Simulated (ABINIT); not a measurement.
LiF (Griceite), treated twice.

It takes space group Fm-3m (No. 225, cubic). The conventional cell has a = 4.028 Å, b = 4.028 Å, c = 4.028 Å, α = 90.00°, β = 90.00°, γ = 90.00°. Nearest to Li lie 6 F at 2.01 Å. Nearest to F lie 6 Li at 2.01 Å. Farther neighbours and most contacts between anions are not listed.

```cif
data_structure
_symmetry_space_group_name_H-M 'P 1'
_symmetry_Int_Tables_number 1
_cell_length_a 2.8482
_cell_length_b 2.8482
_cell_length_c 2.8482
_cell_angle_alpha 60.000
_cell_angle_beta 60.000
_cell_angle_gamma 60.000
_cell_volume 16.34
loop_
_atom_site_label
_atom_site_type_symbol
_atom_site_fract_x
_atom_site_fract_y
_atom_site_fract_z
_atom_site_occupancy
Li1 Li 0.00000 0.00000 0.00000 1
F2 F 0.50000 0.50000 0.50000 1
```

The cell and positions come from the Crystallography Open Database and are kept as given unless a step says otherwise.

The first (ABINIT, G0W0 on LDA, norm-conserving files, 6×6×6 mesh, 17 bands, screening to 108.8 eV, Godby-Needs plasmon pole) moved the gap on the mesh from 8.86 eV to 13.65 eV.

What gap does the second give (ABINIT, QSGW on LDA, norm-conserving files, 6×6×6 mesh, 17 bands, screening to 108.8 eV, Godby-Needs plasmon pole, carried to self-consistency)?

15.63 eV, that is +1.99 eV from the first. Updating levels and orbitals weakens the screening, and without vertex terms the gap overshoots.

In the updated screening the q = 0 part is built from Kohn-Sham bands under a rigid shift, the other q from the quasiparticle levels.

Wall times in the study that this comes from, which may hold more runs than are used here (ABINIT, LDA, LiF, 2 atoms, cutoff 36 Ha), all on 4 MPI ranks of Arm Neoverse V2, shared host:

| run | k-mesh | bands | screening cutoff | frequencies | runs | wall time |
| --- | --- | --- | --- | --- | --- | --- |
| SCF | 8×8×8 | – | – | – | 1 | 3.4 s |
| states at fixed density | 6×6×6 | 21 | – | – | 1 | 2.3 s |
| screening | 6×6×6 | 17 | 4 Ha | plasmon pole | 1 | 2.9 s |
| G0W0 self-energy | 6×6×6 | 17 | 4 Ha | plasmon pole | 1 | 1.7 s |
| QSGW self-energy, one cycle | 6×6×6 | 17 | 4 Ha | plasmon pole | 5 | 32 to 33 s each |
| screening, one cycle | 6×6×6 | 17 | 4 Ha | plasmon pole | 8 | 1.6 to 2.9 s each |

Each time is that of one step. Some steps read the files of earlier runs, which need not all be listed here.

[Paths, hosts, dates, memory and timing lines, banners, echoed tables and standing remarks are left out of the program output.]

[Logs are printed without paths, hosts, clocks, repeated set-up lines and the standing remarks that a program may print on its own settings, such as how far it seeks lower states.]

[Runs of the session that timed out or met a known fault of the program may be left out.]

[Hosts, paths, dates, database ids (printed as entryN), source tags and the programs' standing remarks are cut or masked in the printed files.]

[G0W0 gaps are taken among the corrected bands and points alone; a level outside them can change the order at an edge.]

[Where the unnamed code stands beside ABINIT at settings called matched, ABINIT's density can come from a denser mesh and the files from another edition; pairs whose starting gaps differed by over 0.03 eV were left out, so agreement reads better than it is.]
